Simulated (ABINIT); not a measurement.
# Ag (Silver): phonons and their coupling to the electrons, part 4 of 5

Aim: phonons of metallic Ag (Silver) and how strongly they couple to the electrons.

ABINIT 10.8.3; DFT PBE, scalar-relativistic, plane waves, PseudoDojo norm-conserving pseudopotentials.

So far. Step 7 (Interpolated phonon bands): All branches are real along the path. Step 8 (Sums over the zone): At 300 K the heat capacity has reached 98 % of the Dulong-Petit value. The relaxed cell has a = 4.150 Å (conventional setting).

**10. Coupling on the Fermi surface**

The double-delta sum over the Fermi surface is done by tetrahedra, which need no width.

The input, eph.abi:

```
# electron-phonon driver
optdriver 7
eph_task 1
getwfk_filepath "nscfo_WFK"
getddb_filepath "all_DDB"
getdvdb_filepath "all_DVDB"
ddb_ngqpt 4 4 4
eph_intmeth 2
eph_fsewin 0.15
symdynmat 0
dipdip 0
dipquad 0
quadquad 0
ph_ngqpt 12 12 12
ph_nqshift 1
ph_qshift 0.0 0.0 0.0
ph_intmeth 1
ph_smear 3.0 meV
ph_ndivsm 8
ph_nqpath 3
ph_qpath 
    0.0 0.0 0.0
    0.5 0.0 0.5
    0.625 0.25 0.625
prtphdos 0

# basis, mesh and filling
ecut 37.0
ngkpt 36 36 36
nshiftk 1
shiftk 0.0 0.0 0.0
istwfk *1
occopt 7
tsmear 0.01
nband 16
nstep 100
diemac 1000000.0
prtebands 0
prtgsr 0

# cell and atoms
acell 3*1.0 Angstrom
rprim 
    0.0 2.07476169 2.07476169
    2.07476169 0.0 2.07476169
    2.07476169 2.07476169 0.0
ntypat 1
znucl 47
natom 1
typat 1
xred 
    0.0 0.0 0.0
pp_dirpath "./pseudo"
pseudos "Ag.upf"
```

The run is started by

```sh
> mrgdv merge all_DVDB dfpt_gammao_POT1 dfpt_qo_DS1_POT1 dfpt_qo_DS1_POT2 dfpt_qo_DS2_POT1 dfpt_qo_DS2_POT2 dfpt_qo_DS3_POT1 dfpt_qo_DS4_POT1 dfpt_qo_DS4_POT2 dfpt_qo_DS4_POT3 dfpt_qo_DS5_POT1 dfpt_qo_DS5_POT3 dfpt_qo_DS6_POT1 dfpt_qo_DS7_POT1 dfpt_qo_DS7_POT2
> OMP_NUM_THREADS=1 mpirun -n 16 abinit eph.abi > eph.log
```

eph.abo, the main output file:

```text
[banners, grids, parts of the stress and lines that vanish by symmetry left out]
- input  file    -> eph.abi
- output file    -> eph.abo
- root for input  files -> ephi
- root for output files -> epho

 Symmetries : space group Fm -3 m (#225); Bravais cF (face-center cubic)
================================================================================
 Values of the parameters that define the memory need of the present run
     intxc =       0    ionmov =       0      iscf =       7    lmnmax =       6
     lnmax =       6     mgfft =      32  mpssoang =       3    mqgrid =    3001
     natom =       1  nloc_mem =       1    nspden =       1   nspinor =       1
    nsppol =       1      nsym =      48    n1xccc =    2501    ntypat =       1
    occopt =       7   xclevel =       2
-    mband =          16        mffmem =           1         mkmem =          78
       mpw =        1316          nfft =       32768          nkpt =        1240
================================================================================
================================================================================

--------------------------------------------------------------------------------
------------- Echo of variables that govern the present computation ------------
--------------------------------------------------------------------------------
-
- outvars: echo of selected default values
-   iomode0 =  0 , fftalg0 =312 , wfoptalg0 =  0
-
- outvars: echo of global parameters not present in the input file
-  max_nthreads =    1
-
 -outvars: echo values of preprocessed input variables --------
            acell      1.8897261259E+00  1.8897261259E+00  1.8897261259E+00 Bohr
              amu      1.07868200E+02
        ddb_ngqpt        4    4    4
           dipdip           0
          dipquad           0
             ecut      3.70000000E+01 Hartree
       eph_fsewin      1.50000000E-01 Hartree
-          fftalg         312
           istwfk        1    0    0    0    0    0    0    0    0    0
                         0    0    0    0    0    0    0    0    1    0
                         0    0    0    0    0    0    0    0    0    0
                         0    0    0    0    0    0    0    0    0    0
                         0    0    0    0    0    0    0    0    0    0
                       outvar_i_n : Printing only first  50 k-points.
              ixc     -101130
              kpt      0.00000000E+00  0.00000000E+00  0.00000000E+00
                       2.77777778E-02  0.00000000E+00  0.00000000E+00
                       5.55555556E-02  0.00000000E+00  0.00000000E+00
                       8.33333333E-02  0.00000000E+00  0.00000000E+00
                       [...]
                       outvar_i_n : Printing only first  50 k-points.
         kptrlatt       36    0    0      0   36    0      0    0   36
          kptrlen      1.99611053E+02
P           mkmem          78
            natom           1
            nband          16
            ngfft          32      32      32
             nkpt        1240
            nstep         100
             nsym          48
           ntypat           1
              occ      2.000000  2.000000  2.000000  2.000000  2.000000  2.000000
                       2.000000  2.000000  2.000000  1.000000  0.000000  0.000000
                       0.000000  0.000000  0.000000  0.000000
                       2.000000  2.000000  2.000000  2.000000  2.000000  2.000000
                       [...]
                       prtocc : prtvol=0, do not print more k-points.
           occopt           7
        optdriver           7
       ph_intmeth        1
        ph_ndivsm           8
         ph_ngqpt       12   12   12
        ph_nqpath           3
         ph_smear      1.10247967E-04 Hartree
        prtebands           0
           prtgsr           0
         prtphdos           0
         quadquad           0
            rprim      0.0000000000E+00  2.0747616900E+00  2.0747616900E+00
                       2.0747616900E+00  0.0000000000E+00  2.0747616900E+00
                       2.0747616900E+00  2.0747616900E+00  0.0000000000E+00
          spgroup         225
        symdynmat        0
           symrel      1  0  0   0  1  0   0  0  1      -1  0  0   0 -1  0   0  0 -1
                       0 -1  1   0 -1  0   1 -1  0       0  1 -1   0  1  0  -1  1  0
                      -1  0  0  -1  0  1  -1  1  0       1  0  0   1  0 -1   1 -1  0
                       0  1 -1   1  0 -1   0  0 -1       0 -1  1  -1  0  1   0  0  1
                       [...]
            typat      1
              wtk        0.00002    0.00017    0.00017    0.00017    0.00017    0.00017
                         0.00017    0.00017    0.00017    0.00017    0.00017    0.00017
                         0.00017    0.00017    0.00017    0.00017    0.00017    0.00017
                         0.00009    0.00013    0.00051    0.00051    0.00051    0.00051
                       [...]
                       outvars : Printing only first  50 k-points.
            znucl       47.00000

================================================================================

 chkinp: Checking input parameters for consistency.

================================================================================
== DATASET  1 ==================================================================
-   mpi_nproc: 16, omp_nthreads: 1 (-1 if OMP is not activated)

--- !DatasetInfo
iteration_state: {dtset: 1, }
dimensions: {natom: 1, nkpt: 1240, mband: 16, nsppol: 1, nspinor: 1, nspden: 1, mpw: 1316, }
cutoff_energies: {ecut:  37.0, pawecutdg:  -1.0, }
electrons: {nelect:   1.90000000E+01, charge:   0.00000000E+00, occopt:   7.00000000E+00, tsmear:   1.00000000E-02, }
meta: {optdriver: 7, eph_task: 1, }
...

 mkfilename: getwfk from: nscfo_WFK

 mkfilename: getddb from: all_DDB

 mkfilename: getdvdb from: all_DVDB

- Reading GS states from WFK file: nscfo_WFK
- Reading DDB from file: all_DDB
- Reading DVDB from file: all_DVDB

  ==== Info on the Cryst% object ====
 Real(R)+Recip(G) space primitive vectors, cartesian coordinates (Bohr,Bohr^-1):
 R(1)=  0.0000000  3.9207314  3.9207314  G(1)= -0.1275272  0.1275272  0.1275272
 R(2)=  3.9207314  0.0000000  3.9207314  G(2)=  0.1275272 -0.1275272  0.1275272
 R(3)=  3.9207314  3.9207314  0.0000000  G(3)=  0.1275272  0.1275272 -0.1275272
 Unit cell volume ucvol=  1.2054002E+02 bohr^3
 Angles (23,13,12)=  6.00000000E+01  6.00000000E+01  6.00000000E+01 degrees
 Time-reversal symmetry is present
 Reduced atomic positions [iatom, xred, symbol]:
    1)    0.0000000  0.0000000  0.0000000  Ag

 DDB file with 8 blocks has been read.
- Cannot find dielectric tensor and Born effective charges in DDB file: all_DDB
 Values initialized with zeros.
- Cannot find quadrupole tensor in DDB file: all_DDB
 Values initialized with zeros.
       Homogeneous q point set in the B.Z.
 Grid q points  :       64
  1)   0.00000000E+00  0.00000000E+00  0.00000000E+00
  2)   2.50000000E-01  0.00000000E+00  0.00000000E+00
  3)   5.00000000E-01  0.00000000E+00  0.00000000E+00
  4)  -2.50000000E-01  0.00000000E+00  0.00000000E+00
  5)   0.00000000E+00  2.50000000E-01  0.00000000E+00
  6)   2.50000000E-01  2.50000000E-01  0.00000000E+00
  7)   5.00000000E-01  2.50000000E-01  0.00000000E+00
  8)  -2.50000000E-01  2.50000000E-01  0.00000000E+00
  9)   0.00000000E+00  5.00000000E-01  0.00000000E+00
 10)   2.50000000E-01  5.00000000E-01  0.00000000E+00
 11)   5.00000000E-01  5.00000000E-01  0.00000000E+00
 12)  -2.50000000E-01  5.00000000E-01  0.00000000E+00
 13)   0.00000000E+00 -2.50000000E-01  0.00000000E+00
 14)   2.50000000E-01 -2.50000000E-01  0.00000000E+00
[...]
58)   2.50000000E-01  5.00000000E-01 -2.50000000E-01
 59)   5.00000000E-01  5.00000000E-01 -2.50000000E-01
 60)  -2.50000000E-01  5.00000000E-01 -2.50000000E-01
 61)   0.00000000E+00 -2.50000000E-01 -2.50000000E-01
 62)   2.50000000E-01 -2.50000000E-01 -2.50000000E-01
 63)   5.00000000E-01 -2.50000000E-01 -2.50000000E-01
 64)  -2.50000000E-01 -2.50000000E-01 -2.50000000E-01

 The interatomic forces have been obtained

--- Pseudopotential description ------------------------------------------------
- pspini: atom type   1  psp file is ./pseudo/Ag.upf

   5.23596048E+02                                ecore*ucvol(ha*bohr**3)
--------------------------------------------------------------------------------

 Linear tetrahedron method.
 Mesh step:  10.0 (meV) with npts: 13421
 From emin: -89.9 to emax:  44.3 (eV)
 Number of k-points in the IBZ: 1240
 Fermi level:   1.02187525E+01 (eV)
 Total electron DOS at Fermi level in states/eV:   2.77248386E-01
 Total number of electrons at eF:   19.0

- Writing electron DOS to file: epho_EDOS

 ==== Fermi surface info ====
 FS integration done with tetrahedron method
 Total number of k-points in the full mesh: 46656
 For spin: 1
    Number of BZ k-points close to the Fermi surface: 46656 [100.0 %]
    Maximum number of bands crossing the Fermi level: 5
    min band: 7
    Max band: 11

 q-point =    0.000000E+00    0.000000E+00    0.000000E+00
 Mode number    Frequency (Ha)  Linewidth (Ha)  Lambda(q,n)
    1        0.000000E+00    0.000000E+00    0.000000E+00
    2        0.000000E+00    0.000000E+00    0.000000E+00
    3        0.000000E+00    0.000000E+00    0.000000E+00

 q-point =    2.500000E-01    0.000000E+00    0.000000E+00
 Mode number    Frequency (Ha)  Linewidth (Ha)  Lambda(q,n)
    1        2.194504E-04    5.907718E-08    5.175801E-02
    2        2.194504E-04    5.907716E-08    5.175799E-02
    3        5.176001E-04    2.818724E-07    4.439092E-02

 q-point =    5.000000E-01    0.000000E+00    0.000000E+00
 Mode number    Frequency (Ha)  Linewidth (Ha)  Lambda(q,n)
    1        3.198447E-04    4.307878E-08    1.776706E-02
    2        3.198447E-04    4.307876E-08    1.776705E-02
    3        7.216791E-04    4.531192E-07    3.670749E-02

 q-point =    2.500000E-01    2.500000E-01    0.000000E+00
 Mode number    Frequency (Ha)  Linewidth (Ha)  Lambda(q,n)
    1        3.343373E-04    6.868516E-08    2.592529E-02
    2        3.343373E-04    6.868516E-08    2.592529E-02
    3        5.261494E-04    6.891214E-07    1.050287E-01

 q-point =    5.000000E-01    2.500000E-01    0.000000E+00
 Mode number    Frequency (Ha)  Linewidth (Ha)  Lambda(q,n)
    1        3.996713E-04    1.497604E-07    3.955684E-02
[...]
q-point =   -2.500000E-01    2.500000E-01    0.000000E+00
 Mode number    Frequency (Ha)  Linewidth (Ha)  Lambda(q,n)
[...]
3        6.169487E-04    4.843375E-07    5.368839E-02

 q-point =    5.000000E-01    5.000000E-01    0.000000E+00
 Mode number    Frequency (Ha)  Linewidth (Ha)  Lambda(q,n)
    1        4.754551E-04    8.207687E-09    1.531906E-03
    2        4.754551E-04    8.207687E-09    1.531906E-03
    3        7.063768E-04    4.122587E-07    3.486000E-02

 q-point =   -2.500000E-01    5.000000E-01    2.500000E-01
 Mode number    Frequency (Ha)  Linewidth (Ha)  Lambda(q,n)
    1        4.512545E-04    5.764382E-07    1.194373E-01
    2        5.851727E-04    4.527622E-07    5.578694E-02
    3        5.851727E-04    4.527615E-07    5.578686E-02

 lambda=   0.1331

== END DATASET(S) ==============================================================
================================================================================

 -outvars: echo values of variables after computation
            acell      1.8897261259E+00  1.8897261259E+00  1.8897261259E+00 Bohr
           etotal      0.0000000000E+00
            fcart      0.0000000000E+00  0.0000000000E+00  0.0000000000E+00
           strten      0.0000000000E+00  0.0000000000E+00  0.0000000000E+00
================================================================================
```

Elapsed: 44 s, on 16 MPI ranks of Arm Neoverse V2, shared host.

Read from the output:

```yaml
electron_phonon_coupling_constant: 0.1331
density_of_states_at_the_fermi_level: 0.2772 states/eV/cell
logarithmic_mean_frequency_weighted_by_the_coupling: 145 K
```

Couplings of single modes at the solved wavevectors; frequencies and widths converted from Hartree. Mode couplings:

```tsv
q (fractions)	mode	frequency (cm⁻¹)	lambda	linewidth (GHz)
0.25 0 0	1	48.2	0.0518	0.39
0.25 0 0	2	48.2	0.0518	0.39
0.25 0 0	3	113.6	0.0444	1.85
0.5 0 0	1	70.2	0.0178	0.28
0.5 0 0	2	70.2	0.0178	0.28
0.5 0 0	3	158.4	0.0367	2.98
0.25 0.25 0	1	73.4	0.0259	0.45
0.25 0.25 0	2	73.4	0.0259	0.45
0.25 0.25 0	3	115.5	0.105	4.53
0.5 0.25 0	1	87.7	0.0396	0.99
0.5 0.25 0	2	101.3	0.0696	2.31
0.5 0.25 0	3	144.7	0.0335	2.27
-0.25 0.25 0	1	68.7	0	0
-0.25 0.25 0	2	103.1	0.0446	1.53
-0.25 0.25 0	3	135.4	0.0537	3.19
0.5 0.5 0	1	104.4	0.0015	0.05
0.5 0.5 0	2	104.4	0.0015	0.05
0.5 0.5 0	3	155	0.0349	2.71
-0.25 0.5 0.25	1	99	0.1194	3.79
-0.25 0.5 0.25	2	128.4	0.0558	2.98
-0.25 0.5 0.25	3	128.4	0.0558	2.98
```

ω_log is not in the output file: it is worked out here from the mode couplings with the weights of the stars. The run also writes an interpolated α²F; it is smeared by 3 meV, which distorts soft spectra, and is not used here.

λ sums to 0.13 on the q mesh, where the acoustic modes at Γ count as zero; the strongest single coupling, 0.12, is that of mode 1 at q = (-0.25 0.5 0.25) (the Gaussian sums give totals of 0.17 and 0.14).

(Continued in part 5 of 5.)

[Host names and launcher messages were left out of these logs when they were recorded.]

[Logs are printed without paths, hosts, clocks, repeated set-up lines and the standing remarks that a program may print on its own settings, such as how far it seeks lower states.]

[Hosts, paths, dates, database ids (printed as entryN), source tags and the programs' standing remarks are cut or masked in the printed files.]
